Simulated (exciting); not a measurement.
**Si K-edge absorption of SiO2 (Stishovite), all-electron BSE**

How far do the exchange and direct terms reshape the Si K edge of SiO2 (Stishovite)?

Method: X-ray absorption, core-level Bethe-Salpeter equation, exchange and statically screened direct term, Tamm-Dancoff, all-electron LAPW+lo PBEsol, in exciting sodium.

## Step 1: Starting point

The structure is tetragonal, space group P4_2/mnm (No. 136). Conventional cell: a = 4.177 Å, b = 4.177 Å, c = 2.665 Å, α = 90.00°, β = 90.00°, γ = 90.00°. Nearest to Si lie 6 O at 1.76 to 1.81 Å. O has 3 Si at 1.76 to 1.81 Å nearest. Farther neighbours and most contacts between anions are not listed.

Structure file:

```cif
data_structure
_symmetry_space_group_name_H-M 'P4_2/mnm'
_symmetry_Int_Tables_number 136
_cell_length_a 4.1773
_cell_length_b 4.1773
_cell_length_c 2.6652
_cell_angle_alpha 90.000
_cell_angle_beta 90.000
_cell_angle_gamma 90.000
_cell_volume 46.51
loop_
_atom_site_label
_atom_site_type_symbol
_atom_site_symmetry_multiplicity
_atom_site_Wyckoff_symbol
_atom_site_fract_x
_atom_site_fract_y
_atom_site_fract_z
_atom_site_occupancy
Si1 Si 2 a 0.50000 0.50000 0.50000 1
O1 O 4 f 0.80590 0.19410 0.50000 1
```

Differences between curves are given as r.m.s. difference over r.m.s. height.

## Step 2: Ground state

The species files are the program's own, with muffin-tin radii set in the input.

File input.xml:

```
<input>
  <title>SiO2</title>
  <structure speciespath="." autormt="false" epslat="1.0e-5">
    <crystal>
      <basevect>7.8939529390 0.0000000000 0.0000000000</basevect>
      <basevect>0.0000000000 7.8939529390 0.0000000000</basevect>
      <basevect>0.0000000000 0.0000000000 5.0364980664</basevect>
    </crystal>
    <species speciesfile="Si.xml" rmt="1.868">
      <atom coord="0.5000000000 0.5000000000 0.5000000000"/>
      <atom coord="0.0000000000 0.0000000000 0.0000000000"/>
    </species>
    <species speciesfile="O.xml" rmt="1.354">
      <atom coord="0.8059000000 0.1941000000 0.5000000000"/>
      <atom coord="0.6941000000 0.6941000000 0.0000000000"/>
      <atom coord="0.1941000000 0.8059000000 0.5000000000"/>
      <atom coord="0.3059000000 0.3059000000 0.0000000000"/>
    </species>
  </structure>
  <groundstate do="fromscratch" xctype="GGA_PBE_SOL" ngridk="4 4 6" rgkmax="7" gmaxvr="14" nempty="8" swidth="0.001" maxscl="100" epsengy="1e-5"/>
</input>
```

Started as:

```
> OMP_NUM_THREADS=1 mpirun -n 4 exciting
```

The log of the run:

```text
EXCITING SODIUM started
********************************************************************************
* Ground-state run starting from atomic densities                              *
********************************************************************************
+ Starting initialization                                                      +
 Lattice vectors (cartesian) :
      7.8939529390      0.0000000000      0.0000000000
      0.0000000000      7.8939529390      0.0000000000
      0.0000000000      0.0000000000      5.0364980664
 Reciprocal lattice vectors (cartesian) :
      0.7959491722      0.0000000000      0.0000000000
      0.0000000000      0.7959491722      0.0000000000
      0.0000000000      0.0000000000      1.2475305707
 Unit cell volume                           :     313.8468235190
 Brillouin zone volume                      :       0.7903543858
 Species :    1 (Si)
     parameters loaded from                 :    Si.xml
     name                                   :    silicon
     nuclear charge                         :     -14.00000000
     electronic charge                      :      14.00000000
     atomic mass                            :   51196.73454000
     muffin-tin radius                      :       1.86800000
     # of radial points in muffin-tin       :     300
     atomic positions (lattice) :
       1 :   0.00000000  0.00000000  0.00000000
       2 :   0.50000000  0.50000000  0.50000000
 Species :    2 (O)
     parameters loaded from                 :    O.xml
     name                                   :    oxygen
     nuclear charge                         :      -8.00000000
     electronic charge                      :       8.00000000
     atomic mass                            :   29165.12203000
     muffin-tin radius                      :       1.35400000
     # of radial points in muffin-tin       :     250
     atomic positions (lattice) :
       1 :   0.30590000  0.69410000  0.00000000
       2 :   0.19410000  0.19410000  0.50000000
       3 :   0.69410000  0.30590000  0.00000000
       4 :   0.80590000  0.80590000  0.50000000
 Total number of atoms per unit cell        :       6
 Spin treatment                             :    spin-unpolarised
 Number of Bravais lattice symmetries       :      16
 Number of crystal symmetries               :      16
 k-point grid                               :       4    4    6
 Total number of k-points                   :      24
 k-point set is reduced with crystal symmetries
 R^MT_min * |G+k|_max (rgkmax)              :       7.00000000
 Species with R^MT_min                      :       2 (O)
 Maximum |G+k| for APW functions            :       5.16986706
 Maximum |G| for potential and density      :      14.00000000
 G-vector grid sizes                        :      36    36    24
 Total number of G-vectors                  :   14515
 Maximum angular momentum used for
     APW functions                          :       8
     computing H and O matrix elements      :       8
     potential and density                  :       8
     inner part of muffin-tin               :       2
 Total nuclear charge                       :     -60.00000000
 Total electronic charge                    :      60.00000000
 Total core charge                          :      28.00000000
 Total valence charge                       :      32.00000000
 Number of empty states                     :       8
 Total number of valence states             :      25
 Maximum Hamiltonian size                   :     776
 Maximum number of plane-waves              :     752
 Total number of local-orbitals             :      24
 Exchange-correlation type                  :      22
     PBEsol, Phys. Rev. Lett. 100, 136406 (2008)
     Generalised gradient approximation (GGA)
 Smearing scheme                            :    Gaussian
 Smearing width                             :       0.00100000
 Using multisecant Broyden potential mixing
+ Ending initialization                                                        +
********************************************************************************
* Groundstate module started                                                   *
********************************************************************************
 Output level for this task is set to normal
+ Self-consistent loop started                                                 +
 Density and potential initialised from atomic data
+ SCF iteration number :    1                                                  +
 Total energy                               :      -884.33270898
 _______________________________________________________________
 Fermi energy                               :         0.35946156
 Kinetic energy                             :       879.70858765
 Coulomb energy                             :     -1688.96682415
 Exchange energy                            :       -72.45385536
 Correlation energy                         :        -2.62061711
 DOS at Fermi energy (states/Ha/cell)       :         0.00000000
 Electron charges :
     core                                   :        28.00000000
     core leakage                           :         0.01575507
     valence                                :        32.00000000
     interstitial                           :        10.07708535
     charge in muffin-tin spheres :
                  atom     1    Si          :        11.32376507
                  atom     2    Si          :        11.32376507
                  atom     3     O          :         6.81884613
                  atom     4     O          :         6.81884613
                  atom     5     O          :         6.81884613
                  atom     6     O          :         6.81884613
     total charge in muffin-tins            :        49.92291465
     total charge                           :        60.00000000
 Estimated fundamental gap                  :         0.26642628
        valence-band maximum at    1      0.0000  0.0000  0.0000
     conduction-band minimum at    1      0.0000  0.0000  0.0000
[... further iterations ...]
| Convergence targets achieved. Performing final SCF iteration                 +
 Total energy                               :      -879.39045636
 _______________________________________________________________
 Fermi energy                               :         0.41899957
 Kinetic energy                             :       880.06353291
 Coulomb energy                             :     -1685.12471989
 Exchange energy                            :       -71.69160536
 Correlation energy                         :        -2.63766403
 DOS at Fermi energy (states/Ha/cell)       :         0.00000000
 Electron charges :
     core                                   :        28.00000000
     core leakage                           :         0.01459072
     valence                                :        32.00000000
     interstitial                           :        10.94951075
     charge in muffin-tin spheres :
                  atom     1    Si          :        11.59194129
                  atom     2    Si          :        11.59194129
                  atom     3     O          :         6.46665167
                  atom     4     O          :         6.46665167
                  atom     5     O          :         6.46665167
                  atom     6     O          :         6.46665167
     total charge in muffin-tins            :        49.05048925
     total charge                           :        60.00000000
 Estimated fundamental gap                  :         0.20570517
        valence-band maximum at    1      0.0000  0.0000  0.0000
     conduction-band minimum at    1      0.0000  0.0000  0.0000
+ Self-consistent loop stopped                                                 +
 STATE.OUT is written
********************************************************************************
* Groundstate module stopped                                                   *
********************************************************************************
 Total time spent (seconds)                 :       126.26
- CAUTION! Warnings have been written in file WARNING.OUT !                    -
| EXCITING SODIUM stopped                                                      =
```

Elapsed: 2.1 min, on 4 MPI ranks of Intel Xeon Platinum 8259CL at 2.50GHz (Skylake/Cascade Lake), shared host.

The warnings file holds hints only, no warning.

The mesh shows a gap of 5.60 eV. Core levels (Dirac, from the valence top):

```csv
atom,level,energy (eV)
Si,1s1/2,-1777.1
Si,2s1/2,-133.8
Si,2p1/2,-90.5
Si,2p3/2,-89.8
O,1s1/2,-503.3
```

## Step 3: A richer basis for the empty states

Each species file gets more local orbitals, built from u and its energy derivative at 0.15 Ha and u at 0.9 Ha.

input.xml is that of step 2.

File SPECIES.xml, added lines:

```
<lo l="L">  <!-- L = 0, 1, 2 -->
  <wf matchingOrder="0" trialEnergy="0.1500" searchE="false"/>
  <wf matchingOrder="1" trialEnergy="0.1500" searchE="false"/>
  <wf matchingOrder="0" trialEnergy="0.9000" searchE="false"/>
</lo>
```

Started as:

```
> OMP_NUM_THREADS=1 mpirun -n 4 exciting
```

The log of the run:

```text
EXCITING SODIUM started
********************************************************************************
* Ground-state run starting from atomic densities                              *
********************************************************************************
+ Starting initialization                                                      +
[... lattice and species ...]
 Spin treatment                             :    spin-unpolarised
 Number of Bravais lattice symmetries       :      16
[...]
+ Self-consistent loop stopped                                                 +
 STATE.OUT is written
********************************************************************************
* Groundstate module stopped                                                   *
********************************************************************************
 Total time spent (seconds)                 :       137.99
- CAUTION! Warnings have been written in file WARNING.OUT !                    -
| EXCITING SODIUM stopped                                                      =
[key lines of the parts left out:]
Total energy                               :      -879.39208415
Fermi energy                               :         0.41964778
```

It took 2.3 min on 4 MPI ranks.

Against the first ground state the total energy moves by -7 meV an atom and the gap by 0.00 eV.

(Part 1 of 3 ends here.)

[Banner, clock and machine lines of the logs are left out without a mark of their own.]

[Logs are printed without paths, hosts, clocks, repeated set-up lines and the standing remarks that a program may print on its own settings, such as how far it seeks lower states.]

[Hosts, paths, dates, database ids (printed as entryN), source tags and the programs' standing remarks are cut or masked in the printed files.]
